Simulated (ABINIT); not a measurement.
# Excitons of CsBr (Fm-3m): kernels and approximations, part 3 of 4

Aim: the absorption spectrum of CsBr (Fm-3m) with electron-hole interaction, and what each part of the kernel does.

ABINIT 10.8.3.22 (patched build); LDA and many-body steps on it, plane waves. Known limits of the many-body steps: not at the basis limit; no spin-orbit coupling; coarse k mesh; bindings not settled in the k mesh.

So far. Step 6 (Triplet (no exchange term)): The lowest triplet lies at 4.645 eV; without spin-orbit coupling triplets are dark, so no spectrum is read. Step 7 (Beyond Tamm-Dancoff): The lowest state lies at 4.720 eV, 1.413 eV under the direct gap.

**9. Model screening**

Level of this step: Bethe-Salpeter equation on LDA with a scissors shift, plane waves, norm-conserving pseudopotentials (ABINIT).

File run.abi:

```
acell 3*1.0 Angstrom
rprim 
  -0.000000000000 3.661035059300 3.661035059300
  3.661035059300 -0.000000000000 3.661035059300
  3.661035059300 3.661035059300 -0.000000000000
ntypat 2
znucl 55 35
natom 2
typat 1 2
xred 
  0.000000000000 0.000000000000 0.000000000000
  0.500000000000 0.500000000000 0.500000000000
pp_dirpath "pseudos"
pseudos "Cs.upf, Br.upf"
ecut 18
ngkpt 2 2 2
nshiftk 1
shiftk 0 0 0
kptopt 1
chksymbreak 0
istwfk *1
occopt 1
irdwfk 1
optdriver 99
bs_calctype 1
mbpt_sciss 2.194 eV
bs_loband 6
nband 14
bs_exchange_term 1
bs_coulomb_term 21
bs_coupling 0
bs_algorithm 2
bs_freq_mesh 0 12 0.1 eV
zcut 0.15 eV
ecuteps 3.6
ecutwfn 12
inclvkb 2
mdf_epsinf 2.69
irdden 1
bs_haydock_niter 300
bs_haydock_tol -0.02 0
indata_prefix "in"
outdata_prefix "out"
tmpdata_prefix "tmp"
```

Started as:

```console
$ abinit run.abi > log
```

Numbers of over 12 decimals in the logs are rounded to 6 here.

The program printed:

```text
.Version 10.8.3.22 of ABINIT. v10.8.2 released Aug 2026.

 Symmetries : space group Fm -3 m (#225); Bravais cF (face-center cubic)
[... echo of the input left out ...]
== DATASET  1 ==================================================================
-   mpi_nproc: 1, omp_nthreads: -1 (-1 if OMP is not activated)

--- !DatasetInfo
iteration_state: {dtset: 1, }
dimensions: {natom: 2, nkpt: 3, mband: 14, nsppol: 1, nspinor: 1, nspden: 1, mpw: 1363, }
cutoff_energies: {ecut:  12.0, pawecutdg:  -1.0, }
[...]
0.1000   2.4840   0.0014   2.0935   0.0005   2.3194   0.0009
   0.2000   2.4854   0.0027   2.0939   0.0010   2.3203   0.0019
[...]
0.8000   2.5133   0.0115   2.1036   0.0039   2.3393   0.0078
   0.9000   2.5215   0.0132   2.1064   0.0044   2.3448   0.0088

== END DATASET(S) ==============================================================
================================================================================

 -outvars: echo values of variables after computation  --------
           etotal      0.0000000000E+00
            nband          14
             nkpt           3
          spgroup         225
 [... the other variables as echoed above ...]

 Calculation completed.
```

Wall time 4.6 s (1 MPI rank of Arm Neoverse V2, shared host); peak memory 0.07 GiB.

This step gave:

```yaml
direct_gap_of_the_transition_levels: 6.133 eV
transitions_in_the_window: 144
coulomb_term_of_one_mesh_cell: 1.647 eV
```

The ε₂ has structure finer than the step of the table below, so its rows give means over 0.25 eV, whole bins alone (the curve runs from 0 to 11.9 eV). Peaks (eV: height): BSE 4.800: 4.95, 5.700: 2.32, 7.200: 6.66, 8.000: 3.68, 9.000: 3.38, 9.500: 3.99, 11.000: 5.31; no electron-hole interaction 6.100: 3.99, 7.100: 2.46, 8.600: 6.58, 9.100: 4.93, 10.300: 4.18, 10.800: 4.28; Kohn-Sham, no shift 3.900: 3.92, 4.900: 2.50, 6.400: 6.56, 6.900: 4.91, 8.100: 4.23, 8.600: 4.29, 9.900: 4.24.

Mean over the three Cartesian directions of q; broadening 0.15 eV; transition window only. Limits: finite bands, cutoff and mesh; no spin-orbit coupling; coarse k mesh; exciton not shown settled in the k mesh. ε₂ against photon energy; means over each step:

```
photon energy (eV)      BSE  no electron-hole interaction  Kohn-Sham, no shift
              0.25  0.00235                        0.0012              0.00342
              0.50  0.00475                        0.0024              0.00698
              0.75  0.00725                       0.00365               0.0107
              1.00  0.00995                       0.00497               0.0149
              1.25   0.0129                       0.00631               0.0196
              1.50   0.0163                       0.00780               0.0253
              1.75   0.0201                       0.00937               0.0321
              2.00   0.0247                        0.0111               0.0409
              2.25   0.0302                        0.0130               0.0528
              2.50   0.0373                        0.0152               0.0698
              2.75   0.0464                        0.0177               0.0963
              3.00   0.0590                        0.0206                0.143
              3.25   0.0772                        0.0241                0.243
              3.50    0.106                        0.0283                0.541
              3.75    0.155                        0.0335                 1.92
              4.00    0.258                        0.0402                 3.12
              4.25    0.536                        0.0490                 1.12
              4.50     1.78                        0.0614                0.793
              4.75     4.29                        0.0796                 1.82
              5.00     1.87                         0.109                 1.61
              5.25    0.763                         0.163                0.599
              5.50     1.06                         0.286                0.462
              5.75     1.99                         0.687                0.615
              6.00    0.924                          2.48                 1.37
              6.25    0.494                          2.70                 4.23
              6.50    0.560                         0.928                 4.96
              6.75     1.09                         0.893                 3.61
              7.00     3.72                          2.05                 4.65
              7.25     5.17                          1.29                 2.84
              7.50     2.23                         0.535                 1.25
              7.75     2.18                         0.474                 1.30
              8.00     3.22                         0.705                 3.18
              8.25     2.03                          1.76                 2.76
              8.50     1.08                          4.95                 3.24
              8.75     1.80                          4.36                 2.48
              9.00     2.95                          3.93                0.911
              9.25     2.34                          4.49                0.844
              9.50     3.28                          2.32                 1.27
              9.75     1.35                          1.13                 3.12
             10.00    0.710                          1.58                 2.61
             10.25    0.788                          3.46                0.740
             10.50    0.888                          2.54                0.318
             10.75     2.39                          3.48                0.183
             11.00     4.39                          1.94                0.124
             11.25     1.65                         0.813               0.0912
             11.50    0.539                         0.919               0.0711
             11.75    0.263                          1.47               0.0574
```

**10. Empty states on the mesh, 4×4×4 mesh, 22 bands**

This step: DFT, LDA, plane waves, norm-conserving pseudopotentials.

File run.abi:

```
acell 3*1.0 Angstrom
rprim 
  -0.000000000000 3.661035059300 3.661035059300
  3.661035059300 -0.000000000000 3.661035059300
  3.661035059300 3.661035059300 -0.000000000000
ntypat 2
znucl 55 35
natom 2
typat 1 2
xred 
  0.000000000000 0.000000000000 0.000000000000
  0.500000000000 0.500000000000 0.500000000000
pp_dirpath "pseudos"
pseudos "Cs.upf, Br.upf"
ecut 18
ngkpt 4 4 4
nshiftk 1
shiftk 0.11 0.21 0.31
kptopt 3
chksymbreak 0
iscf -2
irdden 1
istwfk *1
nband 22
nbdbuf 4
tolwfr 1e-09
nstep 60
prtvol 0
indata_prefix "in"
outdata_prefix "out"
tmpdata_prefix "tmp"
```

Started as:

```console
$ abinit run.abi > log
```

The program printed:

```text
.Version 10.8.3.22 of ABINIT. v10.8.2 released Aug 2026.

 Symmetries : space group Fm -3 m (#225); Bravais cF (face-center cubic)
[... echo of the input left out ...]
== DATASET  1 ==================================================================
-   mpi_nproc: 1, omp_nthreads: -1 (-1 if OMP is not activated)

--- !DatasetInfo
iteration_state: {dtset: 1, }
dimensions: {natom: 2, nkpt: 64, mband: 22, nsppol: 1, nspinor: 1, nspden: 1, mpw: 2429, }
cutoff_energies: {ecut:  18.0, pawecutdg:  -1.0, }
[...]
-0.72972   -0.46155   -0.24064   -0.24059   -0.24041   -0.01900   -0.01745   -0.01705
   0.13151    0.21143    0.21547    0.21636    0.24514    0.24726    0.33446    0.49567
   0.49996    0.52063    0.52183    0.54122    0.54630    0.55427
 prteigrs : prtvol=0 or 1, do not print more k-points.

== END DATASET(S) ==============================================================
================================================================================

 -outvars: echo values of variables after computation  --------
            nband          22
             nkpt          64
          spgroup         225
 [... the other variables as echoed above ...]

 Calculation completed.
```

Run time: 78 s. Hardware: 1 MPI rank; peak memory 0.11 GiB.

This step gave:

- gap: 4.043 eV
- k of the valence top: 0.0275, 0.0525, 0.0775
- k of the conduction bottom: 0.0275, 0.0525, 0.0775
- least direct gap: 4.043 eV
- k points computed: 64
- lowest point of the top converged band, above the valence top: 11.38 eV

On this mesh the gap is 4.043 eV.

**11. Denser, shifted k mesh (4×4×4)**

This step: Bethe-Salpeter equation on LDA with a scissors shift, plane waves, norm-conserving pseudopotentials.

run.abi: that of step 10 with these lines changed.

```diff
@@ -20,10 +20,23 @@
 chksymbreak 0
-iscf -2
+istwfk *1
+occopt 1
+irdwfk 1
+optdriver 99
+bs_calctype 1
+mbpt_sciss 2.194 eV
+bs_loband 6
+nband 14
+bs_exchange_term 1
+bs_coulomb_term 21
+bs_coupling 0
+bs_algorithm 2
+bs_freq_mesh 0 12 0.1 eV
+zcut 0.15 eV
+ecuteps 3
+ecutwfn 12
+inclvkb 2
+mdf_epsinf 2.69
 irdden 1
-istwfk *1
-nband 22
-nbdbuf 4
-tolwfr 1e-09
-nstep 60
-prtvol 0
+bs_haydock_niter 300
+bs_haydock_tol -0.02 0
 indata_prefix "in"
```

Started as:

```console
$ abinit run.abi > log
```

The program printed:

```text
.Version 10.8.3.22 of ABINIT. v10.8.2 released Aug 2026.

 Symmetries : space group Fm -3 m (#225); Bravais cF (face-center cubic)
[... echo of the input left out ...]
== DATASET  1 ==================================================================
-   mpi_nproc: 1, omp_nthreads: -1 (-1 if OMP is not activated)

--- !DatasetInfo
iteration_state: {dtset: 1, }
dimensions: {natom: 2, nkpt: 64, mband: 14, nsppol: 1, nspinor: 1, nspden: 1, mpw: 1326, }
cutoff_energies: {ecut:  12.0, pawecutdg:  -1.0, }
[...]
0.1000   2.1694   0.0008   1.8819   0.0003   2.0712   0.0006
   0.2000   2.1702   0.0017   1.8822   0.0007   2.0718   0.0013
[...]
0.8000   2.1871   0.0069   1.8890   0.0027   2.0847   0.0052
   0.9000   2.1919   0.0078   1.8909   0.0031   2.0884   0.0059

== END DATASET(S) ==============================================================
================================================================================

 -outvars: echo values of variables after computation  --------
           etotal      0.0000000000E+00
            nband          14
             nkpt          64
          spgroup         225
 [... the other variables as echoed above ...]

 Calculation completed.
```

Run time: 1.7 min. Hardware: 1 MPI rank; peak memory 0.33 GiB.

This step gave:

```
direct gap of the transition levels : 6.236 eV
transitions in the window           : 1152
Coulomb term of one mesh cell       : 0.8233 eV
```

**12. Empty states on the mesh, 4×4×4 mesh, 22 bands**

This step: DFT, LDA, plane waves, norm-conserving pseudopotentials.

run.abi: that of step 11 with these lines changed.

```diff
@@ -20,23 +20,10 @@
 chksymbreak 0
+iscf -2
+irdden 1
 istwfk *1
-occopt 1
-irdwfk 1
-optdriver 99
-bs_calctype 1
-mbpt_sciss 2.194 eV
-bs_loband 6
-nband 14
-bs_exchange_term 1
-bs_coulomb_term 21
-bs_coupling 0
-bs_algorithm 2
-bs_freq_mesh 0 12 0.1 eV
-zcut 0.15 eV
-ecuteps 3
-ecutwfn 12
-inclvkb 2
-mdf_epsinf 2.69
-irdden 1
-bs_haydock_niter 300
-bs_haydock_tol -0.02 0
+nband 22
+nbdbuf 4
+tolwfr 1e-09
+nstep 60
+prtvol 0
 indata_prefix "in"
```

Started as:

```console
$ abinit run.abi > log
```

The program printed:

```text
.Version 10.8.3.22 of ABINIT. v10.8.2 released Aug 2026.

 Symmetries : space group Fm -3 m (#225); Bravais cF (face-center cubic)
[... echo of the input left out ...]
== DATASET  1 ==================================================================
-   mpi_nproc: 1, omp_nthreads: -1 (-1 if OMP is not activated)

--- !DatasetInfo
iteration_state: {dtset: 1, }
dimensions: {natom: 2, nkpt: 64, mband: 22, nsppol: 1, nspinor: 1, nspden: 1, mpw: 2429, }
cutoff_energies: {ecut:  18.0, pawecutdg:  -1.0, }
[...]
-0.72972   -0.46155   -0.24064   -0.24059   -0.24041   -0.01900   -0.01745   -0.01705
   0.13151    0.21143    0.21547    0.21636    0.24514    0.24726    0.33446    0.49567
   0.49996    0.52063    0.52183    0.54122    0.54630    0.55427
 prteigrs : prtvol=0 or 1, do not print more k-points.

== END DATASET(S) ==============================================================
================================================================================

 -outvars: echo values of variables after computation  --------
            nband          22
             nkpt          64
          spgroup         225
 [... the other variables as echoed above ...]

 Calculation completed.
```

It took 74 s on 1 MPI rank; peak memory 0.11 GiB.

Numbers from this step:

| Item | Value |
| --- | --- |
| gap | 4.043 eV |
| k of the valence top | 0.0275, 0.0525, 0.0775 |
| k of the conduction bottom | 0.0275, 0.0525, 0.0775 |
| least direct gap | 4.043 eV |
| k points computed | 64 |
| lowest point of the top converged band, above the valence top | 11.38 eV |

On this mesh the gap is 4.043 eV.

**13. Denser, shifted k mesh (4×4×4)**

This step: Bethe-Salpeter equation on LDA with a scissors shift, plane waves, norm-conserving pseudopotentials.

run.abi: that of step 12 with these lines changed.

```diff
@@ -20,10 +20,23 @@
 chksymbreak 0
-iscf -2
+istwfk *1
+occopt 1
+irdwfk 1
+optdriver 99
+bs_calctype 1
+mbpt_sciss 2.194 eV
+bs_loband 6
+nband 14
+bs_exchange_term 1
+bs_coulomb_term 21
+bs_coupling 0
+bs_algorithm 2
+bs_freq_mesh 0 12 0.1 eV
+zcut 0.15 eV
+ecuteps 3
+ecutwfn 12
+inclvkb 2
+mdf_epsinf 2.69
 irdden 1
-istwfk *1
-nband 22
-nbdbuf 4
-tolwfr 1e-09
-nstep 60
-prtvol 0
+bs_haydock_niter 300
+bs_haydock_tol -0.02 0
 indata_prefix "in"
```

Started as:

```console
$ abinit run.abi > log
```

The program printed:

```text
.Version 10.8.3.22 of ABINIT. v10.8.2 released Aug 2026.

 Symmetries : space group Fm -3 m (#225); Bravais cF (face-center cubic)
[... echo of the input left out ...]
== DATASET  1 ==================================================================
-   mpi_nproc: 1, omp_nthreads: -1 (-1 if OMP is not activated)

--- !DatasetInfo
iteration_state: {dtset: 1, }
dimensions: {natom: 2, nkpt: 64, mband: 14, nsppol: 1, nspinor: 1, nspden: 1, mpw: 1326, }
cutoff_energies: {ecut:  12.0, pawecutdg:  -1.0, }
[...]
0.1000   2.1694   0.0008   1.8819   0.0003   2.0712   0.0006
   0.2000   2.1702   0.0017   1.8822   0.0007   2.0718   0.0013
[...]
0.8000   2.1871   0.0069   1.8890   0.0027   2.0847   0.0052
   0.9000   2.1919   0.0078   1.8909   0.0031   2.0884   0.0059

== END DATASET(S) ==============================================================
================================================================================

 -outvars: echo values of variables after computation  --------
           etotal      0.0000000000E+00
            nband          14
             nkpt          64
          spgroup         225
 [... the other variables as echoed above ...]

 Calculation completed.
```

Run time: 1.8 min. Hardware: 1 MPI rank; peak memory 0.33 GiB.

Numbers from this step:

* direct gap of the transition levels: 6.236 eV
* transitions in the window: 1152
* Coulomb term of one mesh cell: 0.8233 eV

The ε₂ has structure finer than the step of the table below, so its rows give means over 0.5 eV, whole bins alone (the curve runs from 0 to 11.9 eV). Peaks (eV: height): BSE 5.40: 2.32, 6.10: 3.73, 7.60: 2.28, 8.50: 3.86, 9.40: 3.07; no electron-hole interaction 8.50: 3.35, 10.30: 3.48; Kohn-Sham, no shift 6.40: 3.36, 8.10: 3.49.

Mean over the three Cartesian directions of q; broadening 0.15 eV; transition window only. Limits: finite bands, cutoff and mesh; no spin-orbit coupling; exciton not shown settled in the k mesh. Table of ε₂ by photon energy; means over each step:

```
photon energy (eV)      BSE  no electron-hole interaction  Kohn-Sham, no shift
               0.5  0.00322                       0.00169              0.00422
               1.0  0.00665                       0.00345              0.00881
               1.5   0.0106                       0.00538               0.0143
               2.0   0.0155                       0.00753               0.0214
               2.5   0.0219                        0.0101               0.0319
               3.0   0.0311                        0.0132               0.0502
               3.5   0.0457                        0.0173                0.102
               4.0   0.0729                        0.0229                0.383
               4.5    0.142                        0.0312                0.446
               5.0    0.581                        0.0450                 1.44
               5.5     1.60                        0.0755                 2.00
               6.0     2.79                         0.261                 2.34
               6.5     2.36                         0.386                 3.11
               7.0     1.84                          1.03                 2.33
               7.5     2.13                          1.88                 2.66
               8.0     1.64                          2.05                 3.14
               8.5     3.16                          3.05                 2.92
               9.0     2.78                          2.60                 2.28
               9.5     2.39                          2.38                 1.09
              10.0     1.48                          3.03                0.321
              10.5     1.03                          3.05                0.113
              11.0    0.530                          2.64               0.0657
              11.5    0.179                          1.55               0.0447
```

(Continued in part 4 of 4.)

[Paths, hosts, dates, memory and timing lines, banners, echoed tables and standing remarks are left out of the program output.]

[Logs are printed without paths, hosts, clocks, repeated set-up lines and the standing remarks that a program may print on its own settings, such as how far it seeks lower states.]

[Runs of the session that timed out or met a known fault of the program may be left out.]

[Hosts, paths, dates, database ids (printed as entryN), source tags and the programs' standing remarks are cut or masked in the printed files.]

[G0W0 gaps are taken among the corrected bands and points alone; a level outside them can change the order at an edge.]

[Where the unnamed code stands beside ABINIT at settings called matched, ABINIT's density can come from a denser mesh and the files from another edition; pairs whose starting gaps differed by over 0.03 eV were left out, so agreement reads better than it is.]
